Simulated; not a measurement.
# GaN (F-43m): V_N, q = +2, part 2 of 2

How does the lattice of GaN (F-43m) respond to V_N at charge +2, and which states lie at the filling edge? The model is a cell of 54 host atoms with 1 N taken out.

Plane-wave PAW DFT, r2SCAN and HSE06; relaxation and single points of a defect supercell at fixed charge in a uniform background.

So far. Step 3 (Single point): Under r2SCAN at the first k-point of a 2×2×2 shifted mesh, the highest filled state is spin down, spread over 28 of 53 atoms, and the lowest empty one, 0.76 eV above it, is spin down, spread over 13 of 53 atoms.

**4. Single point on the relaxed structure, HSE06**

Level of this step: plane-wave PAW DFT, HSE06; single point of a supercell at fixed charge in a uniform background; PAW set soft_1.

Exact exchange opens the gap and lessens the self-interaction that spreads bound carriers; this run is a single point, since a relaxation would cost many times more. This run also reports how far each state near the gap is spread, and the spin density at the nuclei.

qp2_M1.hybm/input.yaml reads:

```yaml
crystal:
  checkpoint: "../qp2_M1.relax.run"
  host: checkpoint
total_charge: 2
basis:
  ecutwfc: 420
  xc_grid: 2
hamiltonian:
  xc: hse06
  pseudopotentials: { kind: paw, paw: { folder: soft_1 } }
kpoints:
  mp_grid: { grid: [2, 2, 2], shift: [0.5, 0.5, 0.5] }
magnetization:
  spin_polarized: true
  initial_magnetization: 1
  spin_locking: { lock_magnetization: hard }
scf:
  occupations: { method: fixed }
  max_iter: 100
output:
  forces: true
  charged_corrections:
    epsilon: 6.0
    static_epsilon: 10.56
    defect_position: [0.416667, 0.416667, 0.416667]
  eigenvalues: true
  eigenstates: { localisation: true }
  efg: {}
checkpoint:
  write: "../qp2_M1.hybm.run"
  compress: false
  write_wavefunctions: false
  write_every: 100000
```

The run is started by

```sh
dft run input.yaml --threads 32 --pin off --max-ram 84787MiB --backend cuda --events-out ev --progress --plain --runs-dir out --max-vram 78GiB
```

Numbers of over 12 decimals in the logs are rounded to 6 here.

Log:

```text
[...]
davidson cushion auto → on  (no smearing: the cushion is to keep the highest requested band from converging to the state above it; pin scf.eigensolver.cushion to override)
[...]
Crystal: 53 atoms, lattice volume = 614.353 Å³
Basis set: ecut = 420 eV, 12039 PW (Γ), exchange–correlation on 128×128×128 points (8 copies of the dense FFT grid, shifted against one another)
Bands: 293, of which v1, the nominal top of the filled ones, is band 240 counted from 1 (239 counted from 0)
Symmetry: 1 space group operations
[...]
k-points: 4 of 8 (time reversal used)
[...]
Starting moments: Σ|m| = 1 μB on 53 of 53 sites
[...]
iter 1 solved again at ethr=1.60e-2 eV; its pass at ethr=1.00e-1 eV (dr2=7.68e1 eV) is discarded
[...]
Magnetization: 1.0000 μB (240.0000 up, 239.0000 down)
Absolute magnetization: 1.0686 μB (∫|ρ↑−ρ↓|, with the PAW one-centre terms)
[...]
Per-site moments (μB) at R_I (Å): [(-3.5723122746510515e-6, 0.802138), (0.000810665, 0.801190), (0.00202473, 0.801234), [... 6 left out ...]
Free energy (F): -112180.305818 eV
Frozen-core exchange: fock
[...]
Internal energy: -112180.305818 eV  (E = F + TS)
E sigma→0 (E₀):  -112180.305818 eV
Fermi energy:    9.262055 (↑ 9.262055, ↓ 8.626929) eV
[...]
--- Forces (eV/Å), atoms counted from 1 ---
  atom   1  Ga    -0.00123836     0.00030536     0.00329923
  atom   2  N      0.00574409     0.00416559     0.00276854
  [... 4 atoms left out ...]
  [... 47 more lines of this table ...]
  max |Σ_I F_I| component: 5.27e-5 eV/Å
[...]
E_corr1          = +1.630788  (monopole, q²α_M/2εL)
[...]
--- Band table (eV; the first three rows and the last of 8) ---
[...]
```

Run time: 30 s. Hardware: 1 × NVIDIA GB200 with 32 threads of Arm Neoverse V2, shared host; peak memory 3.9 GiB.

In the SCF lines HF is the Harris–Foulkes energy and dr2 the Hartree energy of the density residual, in eV; the loop may stop once dr2 is under the threshold and the program's other checks hold. Hψ counts applications of the Hamiltonian.

Under HSE06 at a 2×2×2 shifted mesh the largest force component on this structure is 0.09 eV/Å.

Under HSE06 at the first k-point of a 2×2×2 shifted mesh, the highest filled state is spin up, spread over 14 of 53 atoms, and the lowest empty one, 1.28 eV above it, is spin down, spread over 12 of 53 atoms.

The largest moments in the atoms' spheres: N39 0.02, N43 0.02, N24 0.02, N12 0.02, N31 0.02, N16 0.02 μB.

Isotropic hyperfine couplings from the contact spin densities (Fermi contact term with core polarisation, no dipolar part), the largest:

| atom | isotope | distance from the centre (Å) | contact spin density (e/Å³) | A (MHz) |
| --- | --- | --- | --- | --- |
| Ga27 | 69Ga | 2.13 | 0.362 | 57.7 |
| Ga44 | 69Ga | 2.14 | 0.251 | 40.1 |
| Ga28 | 69Ga | 2.14 | 0.241 | 38.4 |
| Ga32 | 69Ga | 2.14 | 0.234 | 37.3 |
| Ga9 | 69Ga | 4.90 | 0.182 | 29.1 |

From the caveats of place-levels on the HSE06 run of this state at a 2×2×2 shifted mesh, each cut to its opening words:

- charge +2 (1 μB): how wide its charge is, is not read beside other atoms or cores, and a band state would take no correction
- charge +2 (1 μB): its alignment with the host at atomic sites is doubtful: the mean over the far sites moves by -0.2753 eV from their farther parts to their nearer, more than [...]
- charge +2 (1 μB): flagged: stability check not made

**5. Summary of results**

| Property | Result |
| --- | --- |
| charge | +2 |
| total moment | 1.00 μB, locked in the input |
| energy gained in the first finished relaxation of this state as set up | 1.96 eV, from the randomly displaced start |
| largest displacement from the ideal sites (r2SCAN) | 0.19 Å |
| atoms nearest to the centre (r2SCAN) | Ga 2.13, Ga 2.14, Ga 2.14, Ga 2.14, N 3.17, N 3.17, N 3.17, N 3.18, N 3.18, N 3.18, N 3.18, N 3.18, N 3.18, N 3.18 Å |
| correction by place-levels, image charge and alignment (HSE06) | 0.53 eV |
| highest filled state at the first k-point (r2SCAN, 2×2×2 shifted mesh) | spin down, spread over 28 of 53 atoms |
| lowest empty state at the first k-point (r2SCAN, 2×2×2 shifted mesh) | 0.76 eV above it, spin down, spread over 13 of 53 atoms |
| largest moment in an atom's sphere (r2SCAN, 2×2×2 shifted mesh) | 0.03 μB on N39, 3.2 Å from the centre; 7 or more others come within a tenth of that |
| largest contact hyperfine coupling (r2SCAN, 2×2×2 shifted mesh) | 66 MHz (69Ga, Ga27) |
| highest filled state at the first k-point (HSE06, 2×2×2 shifted mesh) | spin up, spread over 14 of 53 atoms |
| lowest empty state at the first k-point (HSE06, 2×2×2 shifted mesh) | 1.28 eV above it, spin down, spread over 12 of 53 atoms |
| largest moment in an atom's sphere (HSE06, 2×2×2 shifted mesh) | 0.02 μB on N39, 3.2 Å from the centre; 7 or more others come within a tenth of that |
| largest contact hyperfine coupling (HSE06, 2×2×2 shifted mesh) | 58 MHz (69Ga, Ga27) |

At charge +2 the cell relaxes by 1.96 eV from its start (a figure that depends in part on that start) in its first finished relaxation; after the last one (r2SCAN) atoms stand up to 0.19 Å from the ideal sites; at the first k-point (r2SCAN, 2×2×2 shifted mesh) the highest filled state is spread over 28 of 53 atoms and the lowest empty one lies 0.76 eV above it. place-levels (HSE06) holds charge +2 at 1 μB, and puts (+3/+2) at 0.23 eV and (+2/+1) at 0.31 eV above the valence top, with a gap of 3.00 eV. The energy fell by 1.956 eV from the randomly displaced start; against the sites as typed, Ga32 ends farthest off, by 0.19 Å, once the mean shift is taken out. Keep in mind (r2SCAN results): r2SCAN makes the gap too small and tends to spread out bound carriers.

[Logs are printed without paths, hosts, clocks, repeated set-up lines and the standing remarks that a program may print on its own settings, such as how far it seeks lower states.]

[Hosts, paths, dates, database ids (printed as entryN), source tags and the programs' standing remarks are cut or masked in the printed files.]

[A defect's name tells the site on which it was built; relaxed atoms can leave that site.]

[For some hosts the program warned that the k-mesh of the response run may be too coarse for force constants and the static dielectric constant; such warnings are not shown here.]
